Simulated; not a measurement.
# Magnetic state of FeI2 from several starts, part 2 of 2

Wanted: the moments of FeI2 and the energy of each order that was tried.

Plane-wave spin-polarised DFT; first run at PBEsol with U = 4.5 eV on Fe d; each input names its own settings.

So far, largest site moment (μB): step 2 (run 1 (ferro +)) 3.66.

The database entry behind the starting cell has ideal inner coordinates that were not refined, so it need not match the best structure at ambient conditions.

## (3) Order 2, typed as antiferro q=(0,1/2,0) +−

Level of this step: PBEsol with U = 4.5 eV on Fe d; plane-wave spin-polarised DFT, collinear, default PAW files, self-consistent single point.

Wavevectors q are in fractions of the reciprocal vectors of the first cell as typed.

Opposed moments come next; the k mesh has the same density, so that energies compare.

The shells start from the occupation matrices of the lowest run so far, in the hope that the orders share one orbital state.

This order needs a doubled cell of 6 atoms.

The input, input.yaml:

```yaml
crystal:
  lattice:
    - [4.04, 0.0, 0.0]
    - [-4.04, 6.9974852626, 0.0]
    - [0.0, 0.0, 6.75]
  atoms:
    - { symbol: Fe, position: [0.0, 0.0, 0.0], spin: 4.0 }
    - { symbol: Fe, position: [0.0, 0.5, 0.0], spin: -4.0 }
    - { symbol: I, position: [0.3333333333, 0.3333333334, 0.25] }
    - { symbol: I, position: [0.3333333333, 0.8333333333, 0.25] }
    - { symbol: I, position: [0.6666666667, 0.1666666666, 0.75] }
    - { symbol: I, position: [0.6666666667, 0.6666666666, 0.75] }
magnetization:
  spin_polarized: true
kpoints:
  mp_grid: { grid: [6, 3, 4] }
hamiltonian:
  xc: pbesol
  hubbard:
    occupation_matrices:
      a0_more:
        matrix:
          - [0.998, 0.0, 0.0, 0.0, 0.0]
          - [0.0, 0.9979, 0.0, 0.0002, 0.0]
          - [0.0, 0.0, 0.9979, 0.0002, 0.0002]
          - [0.0, 0.0002, 0.0002, 0.9974, -0.0003]
          - [0.0, 0.0, 0.0002, -0.0003, 0.9977]
      a0_less:
        matrix:
          - [0.0222, 0.0057, -0.0033, -0.0018, 0.0031]
          - [0.0057, 0.1822, 0.1315, -0.183, -0.0622]
          - [-0.0033, 0.1315, 0.334, -0.2735, -0.183]
          - [-0.0018, -0.183, -0.2735, 0.565, 0.3014]
          - [0.0031, -0.0622, -0.183, 0.3014, 0.217]
    sites:
      - { site: 0, l: d, u_eff: 4.5, starting_ns: [{ spin: up, occupation_matrix: a0_more }, { spin: down, occupation_matrix: a0_less }] }
      - { site: 1, l: d, u_eff: 4.5, starting_ns: [{ spin: up, occupation_matrix: a0_less }, { spin: down, occupation_matrix: a0_more }] }
scf:
  occupations: { method: fermi_dirac, width: 0.1 }
  lower_state_search: "off"
checkpoint:
  write: ground.run
  compress: false
  write_wavefunctions: false
  write_every: 100000
```

The run is started by

```console
$ dft run input.yaml --threads 4 --pin off --max-ram 8192MiB --backend cpu --events-out ev --progress --plain --runs-dir out
```

Numbers of over 12 decimals in the logs are rounded to 6 here.

The program printed:

```text
Warning: crystal.symmetry: narrowed to the stabiliser of the occupation matrices — unitary ops 4 → 2, anti-unitary 4 → 2; lowered by the specified shells (site 0, l: d), (site 1, l: d); largest admitted image defect 4.4e-16, smallest excluded 6.0e-1 — at a splitting's scale: the group the occupation matrices' own texture admits
[...]
Crystal: 6 atoms, lattice volume = 190.821 Å³
Basis set: ecut = 420 eV, 3761 PW (Γ)
Bands: 65, of which v1, the nominal top of the filled ones, is band 50 counted from 1 (49 counted from 0)
Symmetry: 2 space group operations
k-points: 38 of 72
[...]
Starting moments: Σ|m| = 8 μB on 2 of 6 sites
[...]
WARN: the translation (0, 0.5, 0) carries every atom to within crystal.symmetry.tolerance of an atom of its element with the starting moment reversed, but both spin channels are solved: site 2 translated lies 7.07e-11 (fractional; 3.50e-10 Å) from site 3 (counted from 0 in this solve's list of atoms, which can differ from the deck's where the deck declares a space group, asks for a supercell or sets defects), and one [...]
SCF iter   1: F=—  HF=-38629.020866 eV  |F-HF|=—  |Δ(HF+E_count)|=         —  Δρ=1.06e-1 (↑1.06e-1 ↓1.06e-1)  dr2=8.22e1  dr2_m=7.48e0  M=-0.000 μB ∫|m|=4.630 μB  β_m=0.30  ethr=3.10e-3  ⟨swp⟩=6.7  Hψ=19414  notcnv=0  defer=192
[...]
SCF iter  15: F=-38624.791756 eV  HF=-38624.791756 eV  |F-HF|=9.90e-8  |Δ(HF+E_count)|=   1.44e-6  Δρ=4.22e-6 (↑4.22e-6 ↓4.21e-6)  dr2=4.21e-8  dr2_m=1.40e-8  M=0.000 μB ∫|m|=7.719 μB  ethr=1.00e-10  ⟨swp⟩=1.0  Hψ=14626  notcnv=0
SCF 1 converged in 15 iterations: F = -38624.791756 eV  dr2 = 4.21e-8
[...]
SCF converged after 15 iterations
Magnetization: 0.0000 μB (50.0000 up, 50.0000 down)
Absolute magnetization: 7.7175 μB (∫|ρ↑−ρ↓|, with the PAW one-centre terms)
[...]
Per-site moments (μB) at R_I (Å): [(3.647814, 1.187555), (-3.647813, 1.187555), (-0.019791, 1.187555), (0.019790, 1.187555), (0.019790, 1.187555), (-0.019791, 1.187555)]
Free energy (F): -38624.791756 eV
[...]
Internal energy: -38624.791727 eV  (E = F + TS)
E sigma→0 (E₀):  -38624.791741 eV
Entropy (-TS):   -0.000030 eV (-0.005 meV/atom)
Fermi energy:    7.784873 eV
[...]
--- Specified on-site occupations, and those of the state reported ---
  electrons in the specified blocks: 12.6186 specified, 12.6280 found
  site 0 (l=d) ↓: largest change of an orbital's occupation 0.0040; electrons 1.3204 specified, 1.3233 found; spectral distance 0.0030
  site 1 (l=d) ↑: largest change of an orbital's occupation 0.0040; electrons 1.3204 specified, 1.3233 found; spectral distance 0.0030
[...]
Occupation matrices written to <dir>
```

Wall time 40 s (4 threads of Arm Neoverse N1, shared host); peak memory 1.1 GiB.

Site moment by atom:

```tsv
atom	site moment (μB)
Fe1	3.65
Fe2	-3.65
I3	-0.02
I4	0.02
I5	0.02
I6	-0.02
```

The run ends antiferromagnetic, with moments up to 3.65 μB, 0.684 meV an atom below the first run in free energy.

## (4) Run 3 (ferro +)

The density is converged from the given moments; the state reached depends on that start.

The same order again, its shells started from the orbital state of the lowest run.

The input, input.yaml:

```yaml
crystal:
  lattice:
    - [4.04, 0.0, 0.0]
    - [-2.02, 3.4987426313, 0.0]
    - [0.0, 0.0, 6.75]
  atoms:
    - { symbol: Fe, position: [0.0, 0.0, 0.0], spin: 4.0 }
    - { symbol: I, position: [0.3333333333, 0.6666666667, 0.25] }
    - { symbol: I, position: [0.6666666667, 0.3333333333, 0.75] }
magnetization:
  spin_polarized: true
kpoints:
  mp_grid: { grid: [6, 6, 4] }
hamiltonian:
  xc: pbesol
  hubbard:
    occupation_matrices:
      a0_more:
        matrix:
          - [0.998, 0.0, 0.0, 0.0, 0.0]
          - [0.0, 0.9978, 0.0, 0.0003, 0.0]
          - [0.0, 0.0, 0.9979, 0.0002, 0.0002]
          - [0.0, 0.0003, 0.0002, 0.9974, -0.0003]
          - [0.0, 0.0, 0.0002, -0.0003, 0.9977]
      a0_less:
        matrix:
          - [0.0238, 0.0072, -0.0027, -0.003, 0.0027]
          - [0.0072, 0.1826, 0.1288, -0.1814, -0.0619]
          - [-0.0027, 0.1288, 0.3322, -0.2742, -0.183]
          - [-0.003, -0.1814, -0.2742, 0.5657, 0.3026]
          - [0.0027, -0.0619, -0.183, 0.3026, 0.2189]
    sites:
      - { site: 0, l: d, u_eff: 4.5, starting_ns: [{ spin: up, occupation_matrix: a0_more }, { spin: down, occupation_matrix: a0_less }] }
scf:
  occupations: { method: fermi_dirac, width: 0.1 }
  lower_state_search: "off"
checkpoint:
  write: ground.run
  compress: false
  write_wavefunctions: false
  write_every: 100000
```

The program printed:

```text
[...]
Crystal: 3 atoms, lattice volume = 95.411 Å³
Basis set: ecut = 420 eV, 1883 PW (Γ)
Bands: 33, of which v1, the nominal top of the filled ones, is band 25 counted from 1 (24 counted from 0)
Symmetry: 2 space group operations
k-points: 76 of 144
[...]
Starting moments: Σ|m| = 4 μB on 1 of 3 sites
[...]
Free energy (F): -19312.393825 eV
[...]
Internal energy: -19312.393786 eV  (E = F + TS)
E sigma→0 (E₀):  -19312.393806 eV
Entropy (-TS):   -0.000038 eV (-0.013 meV/atom)
Fermi energy:    7.755414 eV
[...]
--- Specified on-site occupations, and those of the state reported ---
  electrons in the specified blocks: 6.3120 specified, 6.3116 found
[...]
Occupation matrices written to <dir>
[key lines of the parts left out:]
SCF converged after 11 iterations
Magnetization: 4.0000 μB (27.0000 up, 23.0000 down)
```

Run time: 13 s. Hardware: 4 threads; peak memory 0.68 GiB; 50 s of CPU time.

Site moment by atom:

```tsv
atom	site moment (μB)
Fe1	3.66
I2	0.08
I3	0.08
```

The run ends ferromagnetic, with moments up to 3.66 μB.

It ends on the same state as the earlier run of this order.

## (5) Energies of the orders

Lowest of the starts tried; no proof of the ground state. Ranking, by row:

```tsv
typed order	final state	order kept	energy over the lowest (meV an atom)	energy (meV a magnetic atom)	largest moment (μB)	net moment (μB a cell)	atoms
antiferro q=(0,1/2,0) +-	antiferromagnetic	yes	0	0	3.648	0	6
ferro +	ferromagnetic	yes	0.684	2.053	3.657	4	3
```

## (6) Summary of results

```yaml
lowest_state_found: antiferromagnetic (typed antiferro q=(0,1/2,0) +−)
largest_site_moment_in_that_state: 3.65 μB
net_moment_a_cell_in_that_state: 0 μB
next_state: ferromagnetic, 2.05 meV a magnetic atom higher
```

What this shows: Of the runs that finished, the antiferromagnetic state from the start «antiferro q=(0,1/2,0) +−» lies lowest, with moments up to 3.65 μB, 2.1 meV a magnetic atom below the next, a ferromagnetic state. The moments on Fe change by no more than 1 % between the orders, so they keep their size.

Caveats: Only 2 distinct collinear end states were compared; further patterns, canted and longer-period orders are not in the ranking. The cell is a database entry; whether it is the phase that this substance takes at low temperature was not checked, so the results belong to this structure alone. The program's own search for lower states was off in the run that this rests on.

[Logs and program files are shortened in this print: banners, set-up blocks, solver, clock and traceback lines can be left out without a mark of their own.]

[Logs are printed without paths, hosts, clocks, repeated set-up lines and the standing remarks that a program may print on its own settings, such as how far it seeks lower states.]

[Hosts, paths, dates, database ids (printed as entryN), source tags and the programs' standing remarks are cut or masked in the printed files.]

[Where a cell is said to come from a database of computed structures, the database is the Materials Project.]
